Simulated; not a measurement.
## Mn3ZnC: parallel and opposed starts

Aim: find out whether Mn3ZnC carries moments, and which collinear order costs least.

Main program and level: unnamed code; PBEsol; plane-wave spin-polarised DFT, collinear, default PAW files, self-consistent single point.

Most raw output is cut from this account.

**1. The starting structure**

The structure is cubic, space group Pm-3m (No. 221). Conventional cell: a = 3.876 Å, b = 3.876 Å, c = 3.876 Å, α = 90.00°, β = 90.00°, γ = 90.00°. Mn has 2 C at 1.94 Å and 8 Mn at 2.74 Å and 4 Zn at 2.74 Å nearest. Nearest to Zn lie 12 Mn at 2.74 Å. Nearest to C lie 6 Mn at 1.94 Å. Farther neighbours are not listed.

**2. Order 1, typed as ferro +++**

The first start has every moment pointing the same way.

Input file input.yaml:

```yaml
crystal:
  lattice:
    - [3.875537, 0.0, 0.0]
    - [0.0, 3.875537, 0.0]
    - [0.0, 0.0, 3.875537]
  atoms:
    - { symbol: Mn, position: [0.0, 0.5, 0.5], spin: 3.5 }
    - { symbol: Mn, position: [0.5, 0.5, 0.0], spin: 3.5 }
    - { symbol: Mn, position: [0.5, 0.0, 0.5], spin: 3.5 }
    - { symbol: Zn, position: [0.0, 0.0, 0.0] }
    - { symbol: C, position: [0.5, 0.5, 0.5] }
magnetization:
  spin_polarized: true
kpoints:
  mp_grid: { grid: [10, 10, 10] }
hamiltonian:
  xc: pbesol
scf:
  occupations: { method: fermi_dirac, width: 0.15 }
  lower_state_search: "off"
checkpoint:
  write: ground.run
  compress: false
  write_wavefunctions: false
  write_every: 100000
```

On the command line:

```sh
> dft run input.yaml --threads 4 --pin off --max-ram 15360MiB --backend cpu --events-out ev --progress --plain --runs-dir out
```

Wall time 5.1 s (4 threads of Arm Neoverse V2, shared host); peak memory 0.5 GiB; 19 s of CPU time.

Site moment by atom:

```
atom  site moment (μB)
 Mn1              1.95
 Mn2              1.95
 Mn3              1.95
 Zn4             -0.07
  C5             -0.16
```

The run ends ferromagnetic, with moments up to 1.95 μB.

**3. Run 2 (ferri ++−)**

Opposed moments come next; the k mesh has the same density, so that energies compare.

Edit input.yaml of step 2 so:

```diff
@@ -8,3 +8,3 @@
     - { symbol: Mn, position: [0.5, 0.5, 0.0], spin: 3.5 }
-    - { symbol: Mn, position: [0.5, 0.0, 0.5], spin: 3.5 }
+    - { symbol: Mn, position: [0.5, 0.0, 0.5], spin: -3.5 }
     - { symbol: Zn, position: [0.0, 0.0, 0.0] }
```

It took 17 s on 4 threads; peak memory 0.7 GiB.

Site moment by atom:

```
atom  site moment (μB)
 Mn1              1.50
 Mn2              1.50
 Mn3             -2.01
 Zn4             -0.02
  C5             -0.03
```

The run ends ferrimagnetic, with moments up to 2.01 μB, 32.1 meV an atom above the first run in free energy.

**4. Start 3: antiferro q=(0,0,1/2) +−+−+−**

Wavevectors q are in fractions of the reciprocal vectors of the first cell as typed.

The cell is doubled to 10 atoms to hold this order.

input.yaml, the sections that differ from step 3:

```yaml
crystal:
  lattice:
    - [3.875537, 0.0, 0.0]
    - [0.0, 3.875537, 0.0]
    - [0.0, 0.0, 7.751074]
  atoms:
    - { symbol: Mn, position: [0.0, 0.5, 0.25], spin: 3.5 }
    - { symbol: Mn, position: [0.0, 0.5, 0.75], spin: -3.5 }
    - { symbol: Mn, position: [0.5, 0.5, 0.0], spin: 3.5 }
    - { symbol: Mn, position: [0.5, 0.5, 0.5], spin: -3.5 }
    - { symbol: Mn, position: [0.5, 0.0, 0.25], spin: 3.5 }
    - { symbol: Mn, position: [0.5, 0.0, 0.75], spin: -3.5 }
    - { symbol: Zn, position: [0.0, 0.0, 0.0] }
    - { symbol: Zn, position: [0.0, 0.0, 0.5] }
    - { symbol: C, position: [0.5, 0.5, 0.25] }
    - { symbol: C, position: [0.5, 0.5, 0.75] }
kpoints:
  mp_grid: { grid: [10, 10, 5] }
# magnetization, hamiltonian, scf, checkpoint: as in step 3
```

Wall time 29 s (4 threads); peak memory 1 GiB; 1.9 min of CPU time.

Site moment by atom:

```
atom  site moment (μB)
 Mn1              1.82
 Mn2             -1.82
 Mn3              1.79
 Mn4             -1.79
 Mn5              1.82
 Mn6             -1.82
 Zn7             -0.02
 Zn8              0.02
  C9             -0.08
 C10              0.08
```

The run ends antiferromagnetic, with moments up to 1.82 μB, 20.5 meV an atom above the first run in free energy.

**5. Run 4 (antiferro q=(0,0,1/2) +−+−−+)**

The density is converged from the given moments; the state reached depends on that start.

This order needs a doubled cell of 10 atoms.

Edit input.yaml of step 4 so:

```diff
@@ -10,4 +10,4 @@
     - { symbol: Mn, position: [0.5, 0.5, 0.5], spin: -3.5 }
-    - { symbol: Mn, position: [0.5, 0.0, 0.25], spin: 3.5 }
-    - { symbol: Mn, position: [0.5, 0.0, 0.75], spin: -3.5 }
+    - { symbol: Mn, position: [0.5, 0.0, 0.25], spin: -3.5 }
+    - { symbol: Mn, position: [0.5, 0.0, 0.75], spin: 3.5 }
     - { symbol: Zn, position: [0.0, 0.0, 0.0] }
```

The job ended after 28 s (4 threads; peak memory 1 GiB; 1.8 min of CPU time).

The run ends antiferromagnetic, with moments up to 1.98 μB, 21.0 meV an atom above the first run in free energy.

**6. Start 5: antiferro q=(0,1/2,1/2) +−+−+−**

This order needs a doubled cell of 10 atoms.

This run holds the same structure in another cell (b 3.876 → 7.751 Å, c 7.751 → 5.481 Å, α 90.0 → 45.0°).

input.yaml, the sections that differ from step 5:

```yaml
crystal:
  lattice:
    - [3.875537, 0.0, 0.0]
    - [0.0, 7.751074, 0.0]
    - [0.0, 3.875537, 3.875537]
  atoms:
    - { symbol: Mn, position: [0.0, 0.0, 0.5], spin: 3.5 }
    - { symbol: Mn, position: [0.0, 0.5, 0.5], spin: -3.5 }
    - { symbol: Mn, position: [0.5, 0.25, 0.0], spin: 3.5 }
    - { symbol: Mn, position: [0.5, 0.75, 0.0], spin: -3.5 }
    - { symbol: Mn, position: [0.5, 0.75, 0.5], spin: 3.5 }
    - { symbol: Mn, position: [0.5, 0.25, 0.5], spin: -3.5 }
    - { symbol: Zn, position: [0.0, 0.0, 0.0] }
    - { symbol: Zn, position: [0.0, 0.5, 0.0] }
    - { symbol: C, position: [0.5, 0.0, 0.5] }
    - { symbol: C, position: [0.5, 0.5, 0.5] }
kpoints:
  mp_grid: { grid: [10, 5, 10] }
# magnetization, hamiltonian, scf, checkpoint: as in step 5
```

It took 52 s on 4 threads; peak memory 1.4 GiB; 3.4 min of CPU time.

The run ends antiferromagnetic, with moments up to 2.11 μB, 19.5 meV an atom above the first run in free energy.

**7. Order 6, typed as antiferro q=(1/2,1/2,1/2) +−+−+−**

The cell is doubled to 10 atoms to hold this order.

This run holds the same structure in another cell (a 3.876 → 7.751 Å, b 7.751 → 5.481 Å, α 45.0 → 60.0°, β 90.0 → 45.0°, γ 90.0 → 45.0°).

input.yaml, the sections that differ from step 6:

```yaml
crystal:
  lattice:
    - [7.751074, 0.0, 0.0]
    - [3.875537, 3.875537, 0.0]
    - [3.875537, 0.0, 3.875537]
  atoms:
    - { symbol: Mn, position: [0.5, 0.5, 0.5], spin: 3.5 }
    - { symbol: Mn, position: [0.0, 0.5, 0.5], spin: -3.5 }
    - { symbol: Mn, position: [0.0, 0.5, 0.0], spin: 3.5 }
    - { symbol: Mn, position: [0.5, 0.5, 0.0], spin: -3.5 }
    - { symbol: Mn, position: [0.0, 0.0, 0.5], spin: 3.5 }
    - { symbol: Mn, position: [0.5, 0.0, 0.5], spin: -3.5 }
    - { symbol: Zn, position: [0.0, 0.0, 0.0] }
    - { symbol: Zn, position: [0.5, 0.0, 0.0] }
    - { symbol: C, position: [0.75, 0.5, 0.5] }
    - { symbol: C, position: [0.25, 0.5, 0.5] }
kpoints:
  mp_grid: { grid: [5, 10, 10] }
# magnetization, hamiltonian, scf, checkpoint: as in step 6
```

Run time: 11 s. Hardware: 4 threads; peak memory 1 GiB.

The run ends antiferromagnetic, with moments up to 1.66 μB, 21.8 meV an atom above the first run in free energy.

**8. The states side by side**

Lowest of the starts tried; no proof of the ground state. Ranking, by row:

```
                     typed order        final state  order kept  energy over the lowest (meV an atom)  energy (meV a magnetic atom)  largest moment (μB)  net moment (μB a cell)  atoms
                       ferro +++      ferromagnetic         yes                                     0                             0                 1.95                   6.511      5
  antiferro q=(0,1/2,1/2) +-+-+-  antiferromagnetic         yes                                 19.53                         32.55                2.111                       0     10
    antiferro q=(0,0,1/2) +-+-+-  antiferromagnetic         yes                                 20.53                         34.22                1.823                       0     10
    antiferro q=(0,0,1/2) +-+--+  antiferromagnetic         yes                                 20.97                         34.95                1.983                       0     10
antiferro q=(1/2,1/2,1/2) +-+-+-  antiferromagnetic         yes                                 21.84                         36.41                1.665                       0     10
                       ferri ++-      ferrimagnetic         yes                                 32.13                         53.55                2.006                   1.085      5
```

**9. Do the couplings give these energies?**

Couplings from a run on the lowest state (constrained moments), for some of the shells:

```
 pair  distance (Å)  mean J (meV)  range within the shell (meV)
Mn–Mn          2.74         -5.20                             0
Mn–Mn          3.88         -6.44                           3.9
Mn–Mn          4.75          2.51                             0
Mn–Mn          5.48          2.21                           4.4
Mn–Mn          6.13         0.806                             0
Mn–Mn          6.71        -0.119                             0
Mn–Mn          7.25        -0.136                             0
Mn–Mn          7.75       -0.0168                          0.82
```

With E = −Σ J e·e over ordered pairs, summed pair by pair out to 8.22 Å, the orders cost (meV a magnetic atom):

```
                     typed order  self-consistent  from the couplings
                       ferro +++              0.0                 0.0
  antiferro q=(0,1/2,1/2) +-+-+-             32.6               -10.1
    antiferro q=(0,0,1/2) +-+-+-             34.2                35.6
    antiferro q=(0,0,1/2) +-+--+             35.0                -8.1
antiferro q=(1/2,1/2,1/2) +-+-+-             36.4               -73.2
                       ferri ++-             53.6                 8.1
```

**10. Outcome**

| Item | Value |
| --- | --- |
| lowest state found | ferromagnetic (typed ferro +++) |
| largest site moment in that state | 1.95 μB |
| net moment a cell in that state | 6.51 μB |
| next state | antiferromagnetic, 32.6 meV a magnetic atom higher |

Of the runs that finished, the ferromagnetic state from the start «ferro +++» lies lowest, with moments up to 1.95 μB, 33 meV a magnetic atom below the next, an antiferromagnetic state. A coupling run on the lowest state with moments reads a negative rotation (-218 meV a cell at q = (-0.50, -0.50, -0.50) of its cell, a point of a coarse mesh), so another order, collinear or not, may lie lower; for orders in the ranking the self-consistent energies outweigh this reading. The couplings rank the orders otherwise than the self-consistent runs; why was not tested. These are free energies at a smearing of 0.15 eV.

What this leaves open: Only free energies at a smearing of 0.15 eV are compared; with states at the Fermi level the differences shift at zero width. Only the starts of this study were tried; further patterns, canted and longer-period orders are not in the ranking. The cell is a computed entry of a database, at its computed volume; whether it is the phase that this substance takes at low temperature was not checked, so the results belong to this structure alone. The program's own search for lower states was off in the run that this rests on.

[Logs and program files are shortened in this print: banners, set-up blocks, solver, clock and traceback lines can be left out without a mark of their own.]

[Logs are printed without paths, hosts, clocks, repeated set-up lines and the standing remarks that a program may print on its own settings, such as how far it seeks lower states.]

[Hosts, paths, dates, database ids (printed as entryN), source tags and the programs' standing remarks are cut or masked in the printed files.]

[Where a cell is said to come from a database of computed structures, the database is the Materials Project.]
